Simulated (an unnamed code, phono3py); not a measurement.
# KI (Fm-3m): solver, mesh and scattering choices in phono3py, part 3 of 5

Aim: with force constants in hand, see how mesh, solver, isotopes and boundaries change the conductivity of KI.

Experimental results on record:
- thermal conductivity 2.6 W/m/K near room temperature (given in “Combining the AFLOW GIBBS and Elastic Libraries to efficiently and robustly screen thermo-mechanical properties of solids”, 2017, arXiv:1611.05714)
- thermal conductivity 2.6 W/m/K near room temperature (given in “Predicting the lattice thermal conductivity of solids by solving the Boltzmann transport equation: AFLOW - AAPL an automated, accurate and efficient framework”, 2017, arXiv:1611.05481)

phono3py 4.10.0; DFT LDA, scalar-relativistic, plane waves, PAW; phono3py on the unnamed code's force constants.

So far, κ at 300 K (W/m/K): step 2 (relaxation-time solution) 6.17; step 10 (q-mesh of the transport sums 23×23×23) 6.12; step 11 (q-mesh of the transport sums 29×29×29) 6.13; step 13 (boundary mean free path 0.01 micrometre) 1.46; step 14 (boundary mean free path 10 micrometre) 6.13.

**15. Direct solution of the linearised equation, third order supercell 3×3×3, supercell 6×6×6**

Solving the linearised equation directly keeps the heat that normal processes pass on between modes; it is dearer, so the mesh may be smaller.

phono3py.yaml

```yaml
phono3py:
  version: "4.10.0"
  frequency_unit_conversion_factor: 15.633302
  symmetry_tolerance: 1.00000e-05

physical_unit:
  atomic_mass: "AMU"
  length: "angstrom"

space_group:
  type: "Fm-3m"
  number: 225
  Hall_symbol: "-F 4 2 3"

primitive_matrix:
- [  1.000000000000000,  0.000000000000000,  0.000000000000000 ]
- [  0.000000000000000,  1.000000000000000,  0.000000000000000 ]
- [  0.000000000000000,  0.000000000000000,  1.000000000000000 ]

supercell_matrix:
- [   3,   0,   0 ]
- [   0,   3,   0 ]
- [   0,   0,   3 ]

# [primitive_cell block left out]
unit_cell:
  lattice:
  - [     0.000000000000000,     3.408740235900000,     3.408740235900000 ] # a
  - [     3.408740235900000,     0.000000000000000,     3.408740235900000 ] # b
  - [     3.408740235900000,     3.408740235900000,     0.000000000000000 ] # c
  points:
  - symbol: K # 1
    coordinates: [  0.000000000000000,  0.000000000000000,  0.000000000000000 ]
    mass: 39.098300
    reduced_to: 1
  - symbol: I # 2
    coordinates: [  0.500000000000000,  0.500000000000000,  0.500000000000000 ]
    mass: 126.904470
    reduced_to: 2

# [supercell block left out]
phonon_supercell_matrix:
- [   6,   0,   0 ]
- [   0,   6,   0 ]
- [   0,   0,   6 ]

# [phonon_primitive_cell block left out]
# [phonon_supercell block left out]
nac:
  born_effective_charge:
  - # 1 (K)
    - [  1.105344423381858,  0.000000000000000,  0.000000000000000 ]
    - [  0.000000000000000,  1.105344423381858,  0.000000000000000 ]
    - [  0.000000000000000,  0.000000000000000,  1.105344423381858 ]
  - # 2 (I)
    - [ -1.105344423381858,  0.000000000000000,  0.000000000000000 ]
    - [  0.000000000000000, -1.105344423381858,  0.000000000000000 ]
    - [  0.000000000000000,  0.000000000000000, -1.105344423381858 ]
  dielectric_constant:
    - [  3.119588513636768,  0.000000000000000,  0.000000000000000 ]
    - [  0.000000000000000,  3.119588513636768,  0.000000000000000 ]
    - [  0.000000000000000,  0.000000000000000,  3.119588513636768 ]
  unit_conversion_factor: 14.399645
```

Run with:

```
phono3py phono3py.yaml --mesh 15 15 15 --lbte --isotope --ts 100 300
```

The program printed:

```text
[banner, memory and clock lines left out]
Rust backend (phonors) using rayon (16 threads).
Running in phono3py.load mode.
Spglib version 2.8.0
----------------------------- General settings -----------------------------
Run mode: conductivity-LBTE
HDF5 data compression filter: gzip
Crystal structure was read from "phono3py.yaml".
Supercell (dim): [3 3 3]
Phonon supercell (dim-fc2): [6 6 6]
Primitive matrix:
  [1. 0. 0.]
  [0. 1. 0.]
  [0. 0. 1.]
Spacegroup: Fm-3m (225)
Use -v option to watch primitive cell, unit cell, and supercell structures.
NAC parameters were read from "phono3py.yaml".
fc3 was read from "fc3.hdf5".
fc2 was read from "fc2.hdf5".
----------------------------- Force constants ------------------------------
Max drift of fc3: 0.00000000 (zzz) 0.00000000 (zzz) 0.00000000 (zzz)
Max drift of fc2: 0.00000000 (yy) 0.00000000 (yy)
--------------------------- Calculation settings ---------------------------
Non-analytical term correction (NAC): True
NAC unit conversion factor:  14.39964
BZ integration: Tetrahedron-method
Temperatures: 100.0  300.0
Cutoff frequency: 0.01
Mesh sampling: [ 15 15 15 ]
Generating grid system ... [ 15 15 15 ]
fc3-r2q-transformation over three atoms: True
--------------------------- Phonon calculations ----------------------------
  PRB 50, 13035(R) (1994), PRB 55, 10355 (1997)
  G-cutoff distance: 0.97, Number of G-points: 307, Lambda: 0.18
Running harmonic phonon calculations...
------------------- Lattice thermal conductivity (LBTE) -------------------
Running heat capacity calculations...
Running velocity calculations...
Running isotope scattering calculations with tetrahedron method...
======================= Grid point 0 (1/120) =======================
q-point: ( 0.00  0.00  0.00)
Boundary mean free path (millimeter): 1000.000
Mass variance parameters: 1.64e-04 0.00e+00
Number of triplets: 120
Frequency     group velocity (x, y, z)     |gv|
  -0.000   (   0.000    0.000    0.000)    0.000
  -0.000   (   0.000    0.000    0.000)    0.000
  -0.000   (   0.000    0.000    0.000)    0.000
   3.444   (   0.000    0.000    0.000)    0.000
   3.444   (   0.000    0.000    0.000)    0.000
   3.444   (   0.000    0.000    0.000)    0.000
======================= Grid point 1 (2/120) =======================
q-point: ( 0.07  0.00  0.00)
Boundary mean free path (millimeter): 1000.000
Mass variance parameters: 1.64e-04 0.00e+00
Number of triplets: 344
Frequency     group velocity (x, y, z)     |gv|
   0.330   ( -11.166   11.166   11.166)   19.340
   0.330   ( -11.166   11.166   11.166)   19.340
   0.412   ( -13.901   13.901   13.901)   24.077
   3.432   (   0.776   -0.776   -0.776)    1.345
   3.432   (   0.776   -0.776   -0.776)    1.345
   4.371   (   0.522   -0.522   -0.522)    0.903
[117 grid points left out]
======================= Grid point 802 (120/120) =======================
q-point: (-0.27  0.47  0.20)
Boundary mean free path (millimeter): 1000.000
Mass variance parameters: 1.64e-04 0.00e+00
Number of triplets: 904
Frequency     group velocity (x, y, z)     |gv|
   1.210   (  -7.270    5.971   -0.000)    9.408
   1.226   (   0.750   -5.386   -0.000)    5.438
   1.866   (  -0.525    3.995    0.000)    4.029
   3.343   (   1.449   -1.336    0.000)    1.971
   3.638   (  -0.394    1.688    0.000)    1.734
   3.652   (   0.301   -1.714   -0.000)    1.740
=================== End of collection of collisions ===================
- Collision matrix shape (1, 2, 120, 6, 3, 120, 6, 3)
- Averaging collision matrix elements by phonon degeneracy [0.020s]
- Making collision matrix symmetric (Rust) [0.001s]
Diagonalize by scipy.linalg.lapack.dsyev sum=1.5e+01 d=0.0e+00 [14.550s]
Pinv by ignoring 676/2160 dims under abs(eig)<1.0e-08 (np.dot) [0.005s]
----------- Thermal conductivity (W/m-k) with tetrahedron method -----------
#  T(K)        xx         yy         zz         yz         xz         xy
  100.0      21.956     21.956     21.956      0.000      0.000     -0.000
  (RTA)      19.658     19.658     19.658      0.000      0.000     -0.000
Diagonalize by scipy.linalg.lapack.dsyev sum=4.4e+01 d=-1.4e-14 [14.483s]
Pinv by ignoring 676/2160 dims under abs(eig)<1.0e-08 (np.dot) [0.005s]
#  T(K)        xx         yy         zz         yz         xz         xy
  300.0       6.886      6.886      6.886      0.000      0.000     -0.000
  (RTA)       6.167      6.167      6.167      0.000      0.000     -0.000
Thermal conductivity related properties were written into
"kappa-m151515.hdf5".
Eigenvalues of collision matrix were written into "coleigs-m151515.hdf5"
Summary of calculation was written in "phono3py.yaml".
```

It took 37 s on 16 threads of Arm Neoverse V2, shared host; peak memory 0.24 GiB; 80 s of CPU time.

This step gave:

```
κ at 300 K            : 6.886 W/m/K
κ xx, yy, zz at 300 K : 6.886, 6.886, 6.886 W/m/K
```

W/m/K. Kappa, by row:

```
T (K)     xx     yy     zz  yz  xz  xy  RTA mean
  100  21.96  21.96  21.96   0   0   0     19.66
  300  6.886  6.886  6.886   0   0   0     6.167
```

κ at 300 K goes from 6.17 in the base run to 6.89 W/(m K).

**16. Adding coherences, third order supercell 3×3×3, supercell 6×6×6**

Close branches can carry heat by tunnelling between them, which the particle picture leaves out.

phono3py.yaml is that of step 15.

Run with:

```
phono3py phono3py.yaml --mesh 15 15 15 --br --isotope --tt smm19 --ts 100 150 200 300 400 500
```

The program printed:

```text
[banner, memory and clock lines left out]
Rust backend (phonors) using rayon (16 threads).
Running in phono3py.load mode.
Spglib version 2.8.0
----------------------------- General settings -----------------------------
Run mode: conductivity-RTA
HDF5 data compression filter: gzip
Crystal structure was read from "phono3py.yaml".
Supercell (dim): [3 3 3]
Phonon supercell (dim-fc2): [6 6 6]
Primitive matrix:
  [1. 0. 0.]
  [0. 1. 0.]
  [0. 0. 1.]
Spacegroup: Fm-3m (225)
Use -v option to watch primitive cell, unit cell, and supercell structures.
NAC parameters were read from "phono3py.yaml".
fc3 was read from "fc3.hdf5".
fc2 was read from "fc2.hdf5".
----------------------------- Force constants ------------------------------
Max drift of fc3: 0.00000000 (zzz) 0.00000000 (zzz) 0.00000000 (zzz)
Max drift of fc2: 0.00000000 (yy) 0.00000000 (yy)
--------------------------- Calculation settings ---------------------------
Non-analytical term correction (NAC): True
NAC unit conversion factor:  14.39964
BZ integration: Tetrahedron-method
Temperature:  100.0  150.0  200.0  300.0  400.0 ... 500.0
Cutoff frequency: 0.01
Mesh sampling: [ 15 15 15 ]
Generating grid system ... [ 15 15 15 ]
fc3-r2q-transformation over three atoms: True
Optional transport type: SMM19
--------------------------- Phonon calculations ----------------------------
  PRB 50, 13035(R) (1994), PRB 55, 10355 (1997)
  G-cutoff distance: 0.97, Number of G-points: 307, Lambda: 0.18
Running harmonic phonon calculations...
-------------------- Lattice thermal conductivity (RTA) --------------------
Running heat capacity calculations...
Running velocity calculations...
Running isotope scattering calculations with tetrahedron method...
======================= Grid point 0 (1/120) =======================
q-point: ( 0.00  0.00  0.00)
Boundary mean free path (millimeter): 1000.000
Mass variance parameters: 1.64e-04 0.00e+00
Number of triplets: 120
Frequency     group velocity (x, y, z)     |gv|
  -0.000   (   0.000    0.000    0.000)    0.000
  -0.000   (   0.000    0.000    0.000)    0.000
  -0.000   (   0.000    0.000    0.000)    0.000
   3.444   (   0.000    0.000    0.000)    0.000
   3.444   (   0.000    0.000    0.000)    0.000
   3.444   (   0.000    0.000    0.000)    0.000
======================= Grid point 1 (2/120) =======================
q-point: ( 0.07  0.00  0.00)
Boundary mean free path (millimeter): 1000.000
Mass variance parameters: 1.64e-04 0.00e+00
Number of triplets: 344
Frequency     group velocity (x, y, z)     |gv|
   0.330   ( -11.166   11.166   11.166)   19.340
   0.330   ( -11.166   11.166   11.166)   19.340
   0.412   ( -13.901   13.901   13.901)   24.077
   3.432   (   0.776   -0.776   -0.776)    1.345
   3.432   (   0.776   -0.776   -0.776)    1.345
   4.371   (   0.522   -0.522   -0.522)    0.903
[117 grid points left out]
======================= Grid point 802 (120/120) =======================
q-point: (-0.27  0.47  0.20)
Boundary mean free path (millimeter): 1000.000
Mass variance parameters: 1.64e-04 0.00e+00
Number of triplets: 904
Frequency     group velocity (x, y, z)     |gv|
   1.210   (  -7.270    5.971   -0.000)    9.408
   1.226   (   0.750   -5.386   -0.000)    5.438
   1.866   (  -0.525    3.995    0.000)    4.029
   3.343   (   1.449   -1.336    0.000)    1.971
   3.638   (  -0.394    1.688    0.000)    1.734
   3.652   (   0.301   -1.714   -0.000)    1.740
=================== End of collection of collisions ===================
----------- Thermal conductivity (W/m-k) with tetrahedron method -----------
#          T(K)        xx         yy         zz         yz         xz         xy
K_intra   100.0      19.658     19.658     19.658      0.000      0.000     -0.000
K_intra   150.0      12.618     12.618     12.618      0.000      0.000     -0.000
K_intra   200.0       9.338      9.338      9.338      0.000      0.000     -0.000
K_intra   300.0       6.167      6.167      6.167      0.000      0.000     -0.000
K_intra   400.0       4.611      4.611      4.611      0.000      0.000     -0.000
K_intra   500.0       3.683      3.683      3.683      0.000      0.000     -0.000

K_inter   100.0       0.058      0.058      0.058      0.000      0.000     -0.000
K_inter   150.0       0.051      0.051      0.051      0.000      0.000     -0.000
K_inter   200.0       0.050      0.050      0.050      0.000      0.000     -0.000
K_inter   300.0       0.054      0.054      0.054      0.000      0.000     -0.000
K_inter   400.0       0.059      0.059      0.059      0.000     -0.000     -0.000
K_inter   500.0       0.064      0.064      0.064      0.000     -0.000     -0.000

K_TOT     100.0      19.716     19.716     19.716      0.000      0.000     -0.000
K_TOT     150.0      12.669     12.669     12.669      0.000      0.000     -0.000
K_TOT     200.0       9.388      9.388      9.388      0.000      0.000     -0.000
K_TOT     300.0       6.221      6.221      6.221      0.000      0.000     -0.000
K_TOT     400.0       4.670      4.670      4.670      0.000      0.000     -0.000
K_TOT     500.0       3.747      3.747      3.747      0.000      0.000     -0.000

Thermal conductivity related properties were written into
"kappa-m151515.hdf5".
Summary of calculation was written in "phono3py.yaml".
```

Run time: 6.6 s. Hardware: 16 threads; peak memory 0.24 GiB; 48 s of CPU time.

This step gave:

```
κ at 300 K            : 6.221 W/m/K
κ xx, yy, zz at 300 K : 6.221, 6.221, 6.221 W/m/K
```

W/m/K. Kappa, by row:

```csv
T (K),xx,yy,zz,yz,xz,xy,intra mean,inter mean
100,19.72,19.72,19.72,0,0,0,19.66,0.0583
150,12.67,12.67,12.67,0,0,0,12.62,0.05102
200,9.388,9.388,9.388,0,0,0,9.338,0.05034
300,6.221,6.221,6.221,0,0,0,6.167,0.05395
400,4.67,4.67,4.67,0,0,0,4.611,0.059
500,3.747,3.747,3.747,0,0,0,3.683,0.06389
```

κ at 300 K goes from 6.17 in the base run to 6.22 W/(m K).

**17. Gaussian smearing, third order supercell 3×3×3, supercell 6×6×6**

A Gaussian replaces the tetrahedron method for energy conservation; its width must match the mesh.

phono3py.yaml is that of step 16.

Run with:

```
phono3py phono3py.yaml --mesh 15 15 15 --br --isotope --sigma 0.01 --ts 100 300
```

The program printed:

```text
[banner, memory and clock lines left out]
Rust backend (phonors) using rayon (16 threads).
Running in phono3py.load mode.
Spglib version 2.8.0
----------------------------- General settings -----------------------------
Run mode: conductivity-RTA
HDF5 data compression filter: gzip
Crystal structure was read from "phono3py.yaml".
Supercell (dim): [3 3 3]
Phonon supercell (dim-fc2): [6 6 6]
Primitive matrix:
  [1. 0. 0.]
  [0. 1. 0.]
  [0. 0. 1.]
Spacegroup: Fm-3m (225)
Use -v option to watch primitive cell, unit cell, and supercell structures.
NAC parameters were read from "phono3py.yaml".
fc3 was read from "fc3.hdf5".
fc2 was read from "fc2.hdf5".
----------------------------- Force constants ------------------------------
Max drift of fc3: 0.00000000 (zzz) 0.00000000 (zzz) 0.00000000 (zzz)
Max drift of fc2: 0.00000000 (yy) 0.00000000 (yy)
--------------------------- Calculation settings ---------------------------
Non-analytical term correction (NAC): True
NAC unit conversion factor:  14.39964
BZ integration: Smearing=0.01
Temperature:  100.0  300.0
Cutoff frequency: 0.01
Mesh sampling: [ 15 15 15 ]
Generating grid system ... [ 15 15 15 ]
fc3-r2q-transformation over three atoms: True
--------------------------- Phonon calculations ----------------------------
  PRB 50, 13035(R) (1994), PRB 55, 10355 (1997)
  G-cutoff distance: 0.97, Number of G-points: 307, Lambda: 0.18
Running harmonic phonon calculations...
-------------------- Lattice thermal conductivity (RTA) --------------------
Running heat capacity calculations...
Running velocity calculations...
Running isotope scattering calculations sigma=0.01...
======================= Grid point 0 (1/120) =======================
q-point: ( 0.00  0.00  0.00)
Boundary mean free path (millimeter): 1000.000
Mass variance parameters: 1.64e-04 0.00e+00
Number of triplets: 120
Frequency     group velocity (x, y, z)     |gv|
  -0.000   (   0.000    0.000    0.000)    0.000
  -0.000   (   0.000    0.000    0.000)    0.000
  -0.000   (   0.000    0.000    0.000)    0.000
   3.444   (   0.000    0.000    0.000)    0.000
   3.444   (   0.000    0.000    0.000)    0.000
   3.444   (   0.000    0.000    0.000)    0.000
======================= Grid point 1 (2/120) =======================
q-point: ( 0.07  0.00  0.00)
Boundary mean free path (millimeter): 1000.000
Mass variance parameters: 1.64e-04 0.00e+00
Number of triplets: 344
Frequency     group velocity (x, y, z)     |gv|
   0.330   ( -11.166   11.166   11.166)   19.340
   0.330   ( -11.166   11.166   11.166)   19.340
   0.412   ( -13.901   13.901   13.901)   24.077
   3.432   (   0.776   -0.776   -0.776)    1.345
   3.432   (   0.776   -0.776   -0.776)    1.345
   4.371   (   0.522   -0.522   -0.522)    0.903
[117 grid points left out]
======================= Grid point 802 (120/120) =======================
q-point: (-0.27  0.47  0.20)
Boundary mean free path (millimeter): 1000.000
Mass variance parameters: 1.64e-04 0.00e+00
Number of triplets: 904
Frequency     group velocity (x, y, z)     |gv|
   1.210   (  -7.270    5.971   -0.000)    9.408
   1.226   (   0.750   -5.386   -0.000)    5.438
   1.866   (  -0.525    3.995    0.000)    4.029
   3.343   (   1.449   -1.336    0.000)    1.971
   3.638   (  -0.394    1.688    0.000)    1.734
   3.652   (   0.301   -1.714   -0.000)    1.740
=================== End of collection of collisions ===================
----------- Thermal conductivity (W/m-k) for sigma=0.01 -----------
#  T(K)        xx         yy         zz         yz         xz         xy
  100.0      20.717     20.717     20.717      0.000     -0.000     -0.000
  300.0       6.446      6.446      6.446      0.000     -0.000     -0.000

Thermal conductivity related properties and sigma 0.01
were written into "kappa-m151515-s0.01.hdf5".
Summary of calculation was written in "phono3py.yaml".
```

Wall time 5.8 s (16 threads); peak memory 0.24 GiB.

Numbers from this step:

| Quantity | Value |
| --- | --- |
| κ at 300 K | 6.446 W/m/K |
| κ xx, yy, zz at 300 K | 6.446, 6.446, 6.446 W/m/K |

W/m/K. Kappa, by row:

```csv
T (K),xx,yy,zz,yz,xz,xy
100,20.72,20.72,20.72,0,0,0
300,6.446,6.446,6.446,0,0,0
```

With a width of 0.01 THz κ at 300 K is 6.45 W/(m K), +4.5 % from the tetrahedron value.

For the κ at 300 K, step 2 gave 6.17 W/m/K; this run, with delta function Gaussian and sigma 0.01 THz, gives 6.45 W/m/K (+5 %).

**18. Gaussian smearing, third order supercell 3×3×3, supercell 6×6×6 (run 2)**

A Gaussian replaces the tetrahedron method for energy conservation; its width must match the mesh.

phono3py.yaml is that of step 17.

Run with:

```
phono3py phono3py.yaml --mesh 15 15 15 --br --isotope --sigma 1 --ts 100 300
```

The program printed:

```text
[banner, memory and clock lines left out]
Rust backend (phonors) using rayon (16 threads).
Running in phono3py.load mode.
Spglib version 2.8.0
----------------------------- General settings -----------------------------
Run mode: conductivity-RTA
HDF5 data compression filter: gzip
Crystal structure was read from "phono3py.yaml".
Supercell (dim): [3 3 3]
Phonon supercell (dim-fc2): [6 6 6]
Primitive matrix:
  [1. 0. 0.]
  [0. 1. 0.]
  [0. 0. 1.]
Spacegroup: Fm-3m (225)
Use -v option to watch primitive cell, unit cell, and supercell structures.
[...]
Number of triplets: 904
Frequency     group velocity (x, y, z)     |gv|
[...]
3.638   (  -0.394    1.688    0.000)    1.734
   3.652   (   0.301   -1.714   -0.000)    1.740
=================== End of collection of collisions ===================
----------- Thermal conductivity (W/m-k) for sigma=1.0 -----------
#  T(K)        xx         yy         zz         yz         xz         xy
  100.0      12.094     12.094     12.094      0.000     -0.000     -0.000
  300.0       3.875      3.875      3.875      0.000     -0.000     -0.000

Thermal conductivity related properties and sigma 1.0
were written into "kappa-m151515-s1.hdf5".
Summary of calculation was written in "phono3py.yaml".
```

Wall time 5.8 s (16 threads); peak memory 0.24 GiB; 41 s of CPU time.

This step gave:

* κ at 300 K: 3.875 W/m/K
* κ xx, yy, zz at 300 K: 3.875, 3.875, 3.875 W/m/K

W/m/K. Kappa, by row:

```csv
T (K),xx,yy,zz,yz,xz,xy
100,12.09,12.09,12.09,0,0,0
300,3.875,3.875,3.875,0,0,0
```

With a width of 1 THz κ at 300 K is 3.88 W/(m K), -37.2 % from the tetrahedron value; a width this large blurs energy conservation.

Between step 17 and this run (sigma 1 THz) the value for the κ at 300 K moves from 6.45 W/m/K to 3.88 W/m/K (-40 %).

(Part 3 of 5 ends here.)

[Logs are printed without paths, hosts, clocks, repeated set-up lines and the standing remarks that a program may print on its own settings, such as how far it seeks lower states.]

[Hosts, paths, dates, database ids (printed as entryN), source tags and the programs' standing remarks are cut or masked in the printed files.]

[A step with changed settings may run another functional than the one named; its input shows which.]

[Pressures of single members of a volume series are the stress at the run's cutoff; with an incomplete basis they can lie off −dE/dV of the same runs, and they are not shown converged.]
